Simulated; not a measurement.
## The gap of AlH3 (R-3c): a ladder of methods and an error budget

Wanted: the gap of AlH3 (R-3c) by functionals, hybrids and G0W0, carried to the basis limit, with what remains uncertain.

Method: density functionals, hybrids, G0W0, plane waves, PAW.

### Step 1. Set-up

The structure is trigonal, space group R-3c (No. 167). The conventional cell has a = 4.449 Å, b = 4.449 Å, c = 11.804 Å, α = 90.00°, β = 90.00°, γ = 120.00°. Al has 6 H at 1.72 Å nearest. H has 2 Al at 1.72 Å nearest. Farther neighbours are not listed.

The cell and positions come from the Crystallography Open Database and are kept as given unless a step says otherwise. The default PAW set here is soft_2. Its files were made with PBE.

### Step 2. r2SCAN bands

The cheap functional maps the bands first; the places of the edges decide which points the dearer methods must see.

This step: DFT, r2SCAN, plane waves, PAW.

Contents of input.yaml:

```yaml
crystal:
  lattice:
    - [2.22465, 1.2844022764, 3.9345666667]
    - [-2.22465, 1.2844022764, 3.9345666667]
    - [0.0, -2.5688045527, 3.9345666667]
  atoms:
    - { symbol: Al, position: [0.0, 0.0, 0.0] }
    - { symbol: Al, position: [0.5, 0.5, 0.5] }
    - { symbol: H, position: [0.878, 0.622, 0.25] }
    - { symbol: H, position: [0.25, 0.878, 0.622] }
    - { symbol: H, position: [0.622, 0.25, 0.878] }
    - { symbol: H, position: [0.122, 0.378, 0.75] }
    - { symbol: H, position: [0.75, 0.122, 0.378] }
    - { symbol: H, position: [0.378, 0.75, 0.122] }
kpoints:
  mp_grid: { grid: [6, 6, 6] }
  band_path:
    path:
      - [[0.0, 0.0, 0.0], [0.5, 0.5, 0.5], [0.76229103, 0.23770897, 0.5]]
      - [[0.5, -0.23770897, 0.23770897], [0.5, 0.0, 0.0], [0.0, 0.0, 0.0], [0.36885449, -0.36885449, 0.0]]
      - [[0.63114551, 0.0, 0.36885449], [0.5, 0.0, 0.5], [0.0, 0.0, 0.0]]
    npoints: 10
hamiltonian:
  xc: r2scan
scf:
  occupations: { method: fermi_dirac, width: 0.02 }
  n_extra_bands: 6
output:
  eigenvalues: true
  forces: true
  stress: true
  write_density: true
  write_potential: true
  elf: true
  volumetric_format: npy
```

Run with:

```sh
$ dft run input.yaml --threads 3 --pin off --max-ram 64512MiB --backend cuda --events-out ev --progress --plain --runs-dir out --devices 1 --max-vram 24GiB  # rebuilt from the run's record
```

Numbers of over 12 decimals in the logs are rounded to 6 here.

The program printed:

```text
scf.n_extra_bands = 6 over 6 filled bands (N_el = 12.0): the run solves 12 bands
GPUs: using 1 of 1 available (devices: 1).
Engine: dft, x86_64-unknown-linux-gnu
Pseudopotentials: kind: paw
Pseudopotential: Al, paw, valence charge 3, recommended cutoff 500 eV (meta_gga), Al.paw
Pseudopotential: H, paw, valence charge 1, recommended cutoff 500 eV (meta_gga), H.paw
Functional definition: r2SCAN
  parameter k0 = 0.174
  parameter k1 = 0.065
  parameter a1 = 4.9479
  exchange = r2scan_x(k0 = k0, k1 = k1, a1 = a1)
  correlation = r2scan_c
device memory: the entry about to start is reckoned to put 1.2 GiB on a device that reports 64.2 GiB free (of which the cap on the GPU budget leaves the run 24.0 GiB)
GPU FFT provider: cuFFT
GPU libraries: cuBLAS 13.8.2, cuFFT 12.4.0, cuSOLVER 12.3.4
Crystal: 8 atoms, lattice volume = 67.454 Å³
Basis set: ecut = 500 eV, 1701 PW (Γ), exchange–correlation on 144×144×144 points (64 copies of the dense FFT grid, shifted against one another)
Bands: 12, of which v1, the nominal top of the filled ones, is band 6 counted from 1 (5 counted from 0)
Symmetry: 12 space group operations
Space group: R-3c (ITA 167), of the structure as read, at distance tolerance 4.1e-5 Å
k-points: 32 of 216
Non-local potential: Al, projectors of the file, l = 0: 2, l = 1: 2, l = 2: 1
Non-local potential: H, projectors of the file, l = 0: 2, l = 1: 1
PAW form: soft (Blöchl's): semilocal exchange-correlation on the pseudo side does not see the compensation charge
PAW frozen core: Al, regenerated for the run's functional (the file was generated under x = pbe(κ = 0.804, μ = 0.219515), c = pbe(β = 0.066725))
PAW one-centre angular grid: Al, 302 points (default); XC on 160 Gauss nodes
PAW one-centre angular grid: H, 302 points (default); XC on 160 Gauss nodes
Initial density: superposition of atomic densities (neutral atoms: chi_scale 0, normalization atom), corrected by the library's trained network
Initial wavefunctions: pseudopotential atomic-orbital guess
GPU buffer pool allocated for 46656 grid points (all kernels)
GPU transforms: local potential and band sums: pruned to the plane-wave sphere, on 36×36×36
Functional: x = r2scan, c = r2scan; τ floored in thin density (d = 2e-4 eV/Å³)
SCF iter   1: F=—  HF=-1177.012520 eV  |F-HF|=—  |Δ(HF+E_count)|=         —  Δρ=4.09e-3  dr2=1.14e-2  dr2_τ=3.12e-2  ethr=1.77e-3  ⟨swp⟩=6.8  Hψ=2866  notcnv=0
preconditioner: auto → none  [insulator: Δε(μ)=2.805 eV  Ē_g=11.010 eV  σ=0.020 eV  W_gap=1.00  n_scr=14 (ndim 8)  ℏωp=15.7 eV  f_vac=0.000  D(μ)=0.00/eV (n_scr^D=0)  ε∞_Penn≈3.0]
SCF iter   2: F=—  HF=-1177.042284 eV  |F-HF|=—  |Δ(HF+E_count)|=   2.98e-2  Δρ=3.34e-3  dr2=6.80e-3  dr2_τ=5.94e-5  ethr=9.51e-5  ⟨swp⟩=2.7  Hψ=1026  notcnv=0  defer=32
SCF iter   3: F=—  HF=-1177.041986 eV  |F-HF|=—  |Δ(HF+E_count)|=   2.98e-4  Δρ=2.03e-3  dr2=2.22e-3  dr2_τ=3.83e-5  ethr=5.67e-5  ⟨swp⟩=2.0  Hψ=705  notcnv=0  defer=32
SCF iter   4: F=—  HF=-1177.042503 eV  |F-HF|=—  |Δ(HF+E_count)|=   5.17e-4  Δρ=7.14e-4  dr2=2.64e-4  dr2_τ=3.99e-6  ethr=1.85e-5  ⟨swp⟩=3.0  Hψ=704  notcnv=0  defer=32
SCF iter   5: F=—  HF=-1177.042485 eV  |F-HF|=—  |Δ(HF+E_count)|=   1.73e-5  Δρ=5.35e-5  dr2=1.68e-6  dr2_τ=4.57e-8  ethr=2.20e-6  ⟨swp⟩=2.0  Hψ=544  notcnv=0  defer=32
SCF iter   6: F=—  HF=-1177.042497 eV  |F-HF|=—  |Δ(HF+E_count)|=   1.15e-5  Δρ=1.44e-5  dr2=1.01e-7  dr2_τ=1.57e-9  ethr=1.40e-8  ⟨swp⟩=2.6  Hψ=562  notcnv=0  defer=32
SCF iter   7: F=-1177.042497 eV  HF=-1177.042497 eV  |F-HF|=2.49e-10  |Δ(HF+E_count)|=   1.28e-7  Δρ=2.72e-6  dr2=3.60e-9  dr2_τ=8.00e-11  ethr=8.33e-10  ⟨swp⟩=12.0  Hψ=2619  notcnv=0
SCF 1 converged in 7 iterations: F = -1177.042497 eV  dr2 = 3.60e-9
[...]
device memory: the entry about to start is reckoned to put 1.9 GiB on a device that reports 64.0 GiB free (of which the cap on the GPU budget leaves the run 24.0 GiB)
NSCF: frozen V_eff on 73 k-points, pencils in batches of 32, up to order 56
SCF converged after 7 iterations
Free energy (F): -1177.042497 eV
Harris-Foulkes:  -1177.042497 eV  (|F-HF|=2.49e-10)
Internal energy: -1177.042497 eV  (E = F + TS)
E sigma→0 (E₀):  -1177.042497 eV
Fermi energy:    2.276427 eV
--- Per-component energies (eV) ---
  E_band       = -29.163216
  E_kinetic    = 134.890731
  E_local      = -95.186250  (includes V_loc(G=0)·N_el)
  E_nonlocal   = 27.117166
  E_hartree    = 24.985501
  E_xc         = -130.148045
  E_vxc        = -140.682254  (∫ρ·V_xc dr)
  E_paw        = -949.418836  (= ΣΔE_a)
  E_vpaw       = -11.058670  (= ΣTr[D̂ρ^β])
  E_aug_tail   = -0.002798  (compensation charges beyond the density's cutoff)
  E_vtau       = 5.788202  (kinetic-family band-sum trace: ∫τ·v_τ [+ j·A + Jᵃ·Aᵃ] dr)
  E_ewald      = -189.159750
  E_core_change = -0.120216  (= ΣΔE_core)
  E_smearing   = -0.000000  (= −TS)
  E_closure    = -0.000000  (closes the sum)
  Σ components = -1177.042497   (vs F -1177.042497, Δ=0.00e0)
--- Forces (eV/Å), atoms counted from 1 ---
  atom   1  Al    -0.00000000     0.00000000     0.00000000
  atom   2  Al    -0.00000000     0.00000000     0.00000000
  atom   3  H     -0.03351195     0.00000000     0.00000000
  atom   4  H      0.01675598    -0.02902220     0.00000000
  atom   5  H      0.01675598     0.02902220    -0.00000000
  atom   6  H      0.03351195     0.00000000    -0.00000000
  atom   7  H     -0.01675598     0.02902220    -0.00000000
  atom   8  H     -0.01675598    -0.02902220     0.00000000
  max |Σ_I F_I| component: 1.39e-17 eV/Å
--- Stress (GPa, compression-positive) ---
       -0.948261       0.000000      -0.000000
        0.000000      -0.948261       0.000000
        0.000000       0.000000      -0.904504
  P = ⅓ Tr σ = -0.9337 GPa (-9.337 kbar)
--- Band table (eV; the first three rows and the last of 32) ---
  k-point 0: bands = [... 2 lower, -1.0294, -1.0294, 0.6783, 0.6783, 3.7252, 7.3563, 7.4029, 7.4029, ... 2 higher]
  k-point 1: bands = [... 2 lower, -1.4911, -1.0799, 0.3479, 0.4992, 4.3290, 6.9753, 7.2025, 7.7272, ... 2 higher]
  k-point 2: bands = [... 2 lower, -1.2522, -1.0938, -0.2879, -0.0292, 5.0045, 6.0607, 7.8545, 8.3670, ... 2 higher]
  k-point 31: bands = [... 2 lower, -0.4932, -0.4932, -0.4932, -0.4932, 6.3368, 6.3368, 9.8991, 9.8991, ... 2 higher]
```

The job ended after 8.7 s (1 × NVIDIA H100 80GB HBM3 (shared by 3 runs) with 3 threads of AMD EPYC 7R13 (Zen 3), shared host; peak memory 1 GiB).

Numbers from this step:

```yaml
pressure: -0.9337 GPa
filled_bands: 6
gap: 2.944 eV
valence_top_at: k = (0.566, 0.000, 0.434)
conduction_bottom_at: Γ
least_direct_gap: 3.047 eV
```

The gap is indirect, with the least direct gap 0.10 eV higher.

The electronic bands at the labelled points (eV, zero at the top of the highest nominally filled band; v1 is the highest filled band, c1 the lowest empty one):

```csv
point,v4,v3,v2,v1,c1,c2,c3,c4
Γ,-1.81,-1.81,-0.10,-0.10,2.94,6.58,6.62,6.62
halfway,-1.71,-1.71,-0.53,-0.53,4.50,6.81,7.02,7.02
T,-1.27,-1.27,-1.27,-1.27,5.56,5.56,9.12,9.12
halfway,-2.85,-2.85,-0.62,-0.62,6.35,6.35,8.06,8.06
H2,-3.98,-3.98,-0.70,-0.70,6.58,6.58,9.11,9.11
jump to H0,-3.98,-3.98,-0.70,-0.70,6.58,6.58,9.11,9.11
halfway,-2.85,-2.85,-1.05,-1.05,6.02,6.02,7.97,7.97
L,-1.74,-1.74,-1.37,-1.37,4.62,4.62,8.32,8.32
halfway,-2.19,-1.89,-0.75,-0.51,3.95,5.73,6.60,7.11
Γ,-1.81,-1.81,-0.10,-0.10,2.94,6.58,6.62,6.62
halfway,-2.88,-1.63,-1.22,-0.67,4.42,5.97,6.88,7.41
S0,-4.21,-2.81,-2.07,-0.14,6.83,7.08,7.38,9.43
jump to S2,-4.21,-2.81,-2.07,-0.14,6.83,7.08,7.38,9.43
halfway,-4.35,-3.10,-2.59,0.00,6.23,7.87,8.07,9.27
F,-3.61,-3.20,-3.09,-0.03,6.13,8.13,8.55,8.65
halfway,-2.65,-2.57,-1.90,-0.02,5.02,6.39,7.36,7.37
Γ,-1.81,-1.81,-0.10,-0.10,2.94,6.58,6.62,6.62
```

Valence density in the ac plane of the conventional cell at fractional y = 0.000, with atoms of Al and H within 0.2 Å of it. It is the smooth field of the valence electrons, not physical close to the nuclei.

Values in e/Å³, 24 rows by 14 columns, each cell a mean:
```
0.1 0.1 0.2 0.4 0.4 0.2 0.1 0.1 0.1 0.1 0.1 0.1 0.1 0.1
0.1 0.2 0.4 0.8 1.2 0.8 0.3 0.1 0.1 0.1 0.1 0.1 0.2 0.1
0.1 0.1 0.2 0.5 0.8 0.6 0.3 0.1 0.1 0.1 0.1 0.1 0.1 0.1
0.0 0.0 0.1 0.1 0.2 0.2 0.2 0.1 0.1 0.1 0.1 0.1 0.0 0.0
0.0 0.0 0.0 0.1 0.1 0.1 0.2 0.3 0.4 0.3 0.2 0.1 0.0 0.0
0.0 0.0 0.0 0.0 0.1 0.1 0.2 0.6 1.3 1.2 0.4 0.1 0.0 0.0
0.0 0.0 0.0 0.0 0.1 0.1 0.2 0.5 0.9 0.9 0.4 0.1 0.0 0.0
0.0 0.0 0.0 0.1 0.1 0.1 0.1 0.2 0.2 0.2 0.1 0.1 0.0 0.0
0.1 0.1 0.1 0.2 0.3 0.3 0.2 0.1 0.1 0.1 0.1 0.1 0.1 0.1
0.1 0.2 0.3 0.7 1.2 0.8 0.3 0.1 0.1 0.1 0.1 0.1 0.1 0.1
0.1 0.2 0.4 0.6 0.9 0.6 0.2 0.1 0.1 0.1 0.1 0.2 0.2 0.1
0.1 0.1 0.2 0.3 0.2 0.2 0.1 0.1 0.1 0.1 0.1 0.2 0.1 0.1
0.1 0.1 0.1 0.1 0.1 0.1 0.1 0.1 0.2 0.3 0.4 0.3 0.2 0.1
0.1 0.2 0.2 0.1 0.1 0.1 0.1 0.2 0.5 1.1 1.0 0.5 0.3 0.2
0.1 0.1 0.1 0.1 0.1 0.1 0.1 0.2 0.4 0.8 0.7 0.4 0.2 0.1
0.0 0.0 0.1 0.1 0.1 0.1 0.1 0.1 0.2 0.2 0.2 0.1 0.1 0.0
0.0 0.0 0.1 0.1 0.3 0.4 0.3 0.2 0.1 0.1 0.1 0.0 0.0 0.0
0.0 0.0 0.1 0.3 0.8 1.5 0.9 0.4 0.2 0.1 0.0 0.0 0.0 0.0
0.0 0.0 0.1 0.2 0.6 1.0 0.7 0.3 0.1 0.1 0.0 0.0 0.0 0.0
0.0 0.0 0.0 0.1 0.2 0.2 0.2 0.2 0.1 0.1 0.1 0.1 0.0 0.0
0.1 0.1 0.1 0.1 0.1 0.1 0.1 0.1 0.2 0.3 0.3 0.2 0.1 0.1
0.1 0.1 0.1 0.1 0.1 0.1 0.1 0.2 0.5 1.1 1.0 0.5 0.2 0.1
0.1 0.1 0.2 0.1 0.1 0.1 0.1 0.1 0.4 0.8 0.8 0.5 0.3 0.1
0.1 0.1 0.1 0.2 0.1 0.1 0.1 0.1 0.1 0.2 0.2 0.2 0.1 0.1
```
Columns run along a (4.4 Å), rows up along c (11.8 Å), edges of the conventional cell, whose origin can differ from the input's. Atoms in or near the plane, at fractional coordinates: Al at (0.00, 0.50), Al at (0.00, 0.00), H at (0.63, 0.75), H at (0.67, 0.08), H at (0.71, 0.42), H at (0.37, 0.25), H at (0.33, 0.92), H at (0.29, 0.58).

ELF in the ac plane of the conventional cell at fractional y = 0.000, with atoms of Al and H within 0.2 Å of it. It is the smooth field of the valence electrons, not physical close to the nuclei.

Ten even steps from '_' (0.01) to '@' (1.00), each cell a mean:
```
__..**%%%%%%++..__......____
..==@@@@@@@@@@==____..::::..
..--%%@@@@@@%%==____........
____--++****--::::::..______
________....==##%%%%##--____
__________::%%@@@@@@@@%%::__
__________::##@@@@@@@@##..__
______..::::--++##**==..____
__..++%%%%%%++::....________
..==@@@@@@@@@@==____..::::..
__--@@@@@@@@%%--____..::..__
____==******--__..::::::____
____......____--##%%%%##--__
....::::..__..##@@@@@@@@##::
........____..**@@@@@@@@**..
________..::::--==****==::__
____..++%%%%%%**::..________
____++@@@@@@@@@@++..________
____==%%@@@@@@%%==__________
______--++##**==::::::..____
________......==##%%%%##--__
....::....__::##@@@@@@@@##::
__..::::..__..**@@@@@@@@##..
____..::::..__..==****++::__
```
Columns run along a (4.4 Å), rows up along c (11.8 Å), edges of the conventional cell, whose origin can differ from the input's. Atoms in or near the plane, at fractional coordinates: Al at (0.00, 0.50), Al at (0.00, 0.00), H at (0.63, 0.75), H at (0.67, 0.08), H at (0.71, 0.42), H at (0.37, 0.25), H at (0.33, 0.92), H at (0.29, 0.58).

### Step 3. LDA

A second semilocal functional shows how much of the gap hangs on that choice alone.

This step: DFT, LDA, plane waves, PAW.

Contents of input.yaml:

```yaml
crystal:
  lattice:
    - [2.22465, 1.2844022764, 3.9345666667]
    - [-2.22465, 1.2844022764, 3.9345666667]
    - [0.0, -2.5688045527, 3.9345666667]
  atoms:
    - { symbol: Al, position: [0.0, 0.0, 0.0] }
    - { symbol: Al, position: [0.5, 0.5, 0.5] }
    - { symbol: H, position: [0.878, 0.622, 0.25] }
    - { symbol: H, position: [0.25, 0.878, 0.622] }
    - { symbol: H, position: [0.622, 0.25, 0.878] }
    - { symbol: H, position: [0.122, 0.378, 0.75] }
    - { symbol: H, position: [0.75, 0.122, 0.378] }
    - { symbol: H, position: [0.378, 0.75, 0.122] }
kpoints:
  mp_grid: { grid: [6, 6, 6] }
  band_path:
    path:
      - [0.0, 0.0, 0.0]
      - [0.5, 0.5, 0.5]
      - [0.76229103, 0.23770897, 0.5]
      - [0.5, -0.23770897, 0.23770897]
      - [0.5, 0.0, 0.0]
      - [0.36885449, -0.36885449, 0.0]
      - [0.63114551, 0.0, 0.36885449]
      - [0.5, 0.0, 0.5]
      - [0.565572755, 0.0, 0.434427245]
    npoints: 1
hamiltonian:
  xc: lda
scf:
  occupations: { method: fixed }
  n_extra_bands: 6
output:
  eigenvalues: true
  forces: true
  stress: true
```

The program printed:

```text
[...]
GPUs: using 1 of 1 available (devices: 1).
[...]
GPU FFT provider: cuFFT
GPU libraries: cuBLAS 13.8.2, cuFFT 12.4.0, cuSOLVER 12.3.4
Crystal: 8 atoms, lattice volume = 67.454 Å³
Basis set: ecut = 420 eV, 1309 PW (Γ)
Bands: 12, of which v1, the nominal top of the filled ones, is band 6 counted from 1 (5 counted from 0)
Symmetry: 12 space group operations
[...]
k-point 0: bands = [... 2 lower, -0.7451, -0.7451, 0.9853, 0.9853, 2.9992, 6.6505, 6.7336, 6.7336, ... 2 higher]
  k-point 1: bands = [... 2 lower, -1.2257, -0.8033, 0.6287, 0.7942, 3.6509, 6.2914, 6.5358, 7.0339, ... 2 higher]
  k-point 2: bands = [... 2 lower, -0.9979, -0.8282, -0.0343, 0.2296, 4.3261, 5.3757, 7.1826, 7.7119, ... 2 higher]
  k-point 31: bands = [... 2 lower, -0.2342, -0.2342, -0.2342, -0.2342, 5.5889, 5.5889, 9.2020, 9.2020, ... 2 higher]
[key lines of the parts left out:]
SCF converged after 6 iterations
Free energy (F): -1119.634854 eV
Fermi energy:    1.037565 eV
P = ⅓ Tr σ = -1.3469 GPa (-13.469 kbar)
```

Wall time 5 s (1 × NVIDIA H100 80GB HBM3 (shared by 3 runs) with 3 threads); peak memory 0.87 GiB; 4.8 s of CPU time.

This step gave:

```
pressure             : -1.347 GPa
gap                  : 1.954 eV
valence top at       : k = (0.566, 0.000, 0.434)
conduction bottom at : Γ
least direct gap     : 2.014 eV
```

The gap stands −0.99 eV against r2SCAN.

### Step 4. HSE06

HSE06 mixes in a quarter of exact exchange at short range. Exchange couples all pairs of k points, which makes a full band path dear, so levels are read on the mesh and at chosen points.

This step: DFT, HSE06, plane waves, PAW.

Edit input.yaml of step 3 so:

```diff
@@ -15,3 +15,3 @@
 kpoints:
-  mp_grid: { grid: [6, 6, 6] }
+  mp_grid: { grid: [4, 4, 4] }
   band_path:
@@ -29,3 +29,3 @@
 hamiltonian:
-  xc: lda
+  xc: hse06
 scf:
@@ -35,3 +35 @@
   eigenvalues: true
-  forces: true
-  stress: true
```

The program printed:

```text
[...]
GPUs: using 1 of 1 available (devices: 1).
[...]
davidson cushion auto → on  (no smearing: the cushion is to keep the highest requested band from converging to the state above it; pin scf.eigensolver.cushion to override)
[...]
GPU FFT provider: cuFFT
GPU libraries: cuBLAS 13.8.2, cuFFT 12.4.0, cuSOLVER 12.3.4
Crystal: 8 atoms, lattice volume = 67.454 Å³
Basis set: ecut = 420 eV, 1309 PW (Γ)
[...]
Fermi energy:    0.346309 eV
[...]
--- Band table (eV; the first three rows and the last of 13) ---
  k-point 0: bands = [... 2 lower, -1.5946, -1.5946, 0.2535, 0.2535, 3.7600, 7.4787, 7.5859, 7.5859, ... 2 higher]
  k-point 1: bands = [... 2 lower, -2.0024, -1.6749, -0.4469, -0.1915, 4.8199, 6.6520, 7.5296, 8.0555, ... 2 higher]
  k-point 2: bands = [... 2 lower, -1.5137, -1.5137, -1.1173, -1.1173, 5.5023, 5.5023, 9.2978, 9.2978, ... 2 higher]
  k-point 12: bands = [... 2 lower, -1.0129, -1.0129, -1.0129, -1.0129, 6.4549, 6.4549, 10.0926, 10.0926, ... 2 higher]
[key lines of the parts left out:]
Free energy (F): -1171.401717 eV
```

It took 11 s on 1 × NVIDIA H100 80GB HBM3 (shared by 3 runs) with 3 threads; peak memory 1.1 GiB.

This step gave:

* gap: 3.391 eV
* valence top at: k = (0.566, 0.000, 0.434)
* conduction bottom at: Γ
* least direct gap: 3.506 eV

The gap stands +0.45 eV against r2SCAN.

### Step 5. PBE0

PBE0 differs from HSE06 by long-range exchange, so the pair shows what that tail is worth.

This step: DFT, PBE0, plane waves, PAW.

Edit input.yaml of step 4 so:

```diff
@@ -29,3 +29,3 @@
 hamiltonian:
-  xc: hse06
+  xc: pbe0
 scf:
```

The program printed:

```text
[...]
GPUs: using 1 of 1 available (devices: 1).
[...]
GPU FFT provider: cuFFT
GPU libraries: cuBLAS 13.8.2, cuFFT 12.4.0, cuSOLVER 12.3.4
Crystal: 8 atoms, lattice volume = 67.454 Å³
Basis set: ecut = 420 eV, 1309 PW (Γ)
Bands: 12, of which v1, the nominal top of the filled ones, is band 6 counted from 1 (5 counted from 0)
Symmetry: 12 space group operations
[...]
k-points: 13 of 64
[...]
Fermi energy:    -0.036245 eV
[...]
--- Band table (eV; the first three rows and the last of 13) ---
  k-point 0: bands = [... 2 lower, -1.9854, -1.9854, -0.1261, -0.1261, 4.1080, 7.8322, 7.9504, 7.9504, ... 2 higher]
  k-point 1: bands = [... 2 lower, -2.3987, -2.0690, -0.8357, -0.5767, 5.1742, 7.0052, 7.8858, 8.4178, ... 2 higher]
  k-point 2: bands = [... 2 lower, -1.9094, -1.9094, -1.5155, -1.5155, 5.8506, 5.8506, 9.6674, 9.6674, ... 2 higher]
  k-point 12: bands = [... 2 lower, -1.4078, -1.4078, -1.4078, -1.4078, 6.8056, 6.8056, 10.4701, 10.4701, ... 2 higher]
[key lines of the parts left out:]
Free energy (F): -1171.776181 eV
```

It took 11 s on 1 × NVIDIA H100 80GB HBM3 (shared by 3 runs) with 3 threads; peak memory 1.1 GiB.

This step gave:

| Item | Value |
| --- | --- |
| gap | 4.122 eV |
| valence top at | k = (0.566, 0.000, 0.434) |
| conduction bottom at | Γ |
| least direct gap | 4.234 eV |

The gap stands +1.18 eV against r2SCAN.

[end of part 1 of 3]

[Paths, hosts, dates, memory and timing lines, banners, echoed tables and standing remarks are left out of the program output.]

[Logs are printed without paths, hosts, clocks, repeated set-up lines and the standing remarks that a program may print on its own settings, such as how far it seeks lower states.]

[Runs of the session that timed out or met a known fault of the program may be left out.]

[Cells called generated may have been cut or substituted from an entry of the Crystallography Open Database or the Materials Project.]

[Hosts, paths, dates, database ids (printed as entryN), source tags and the programs' standing remarks are cut or masked in the printed files.]
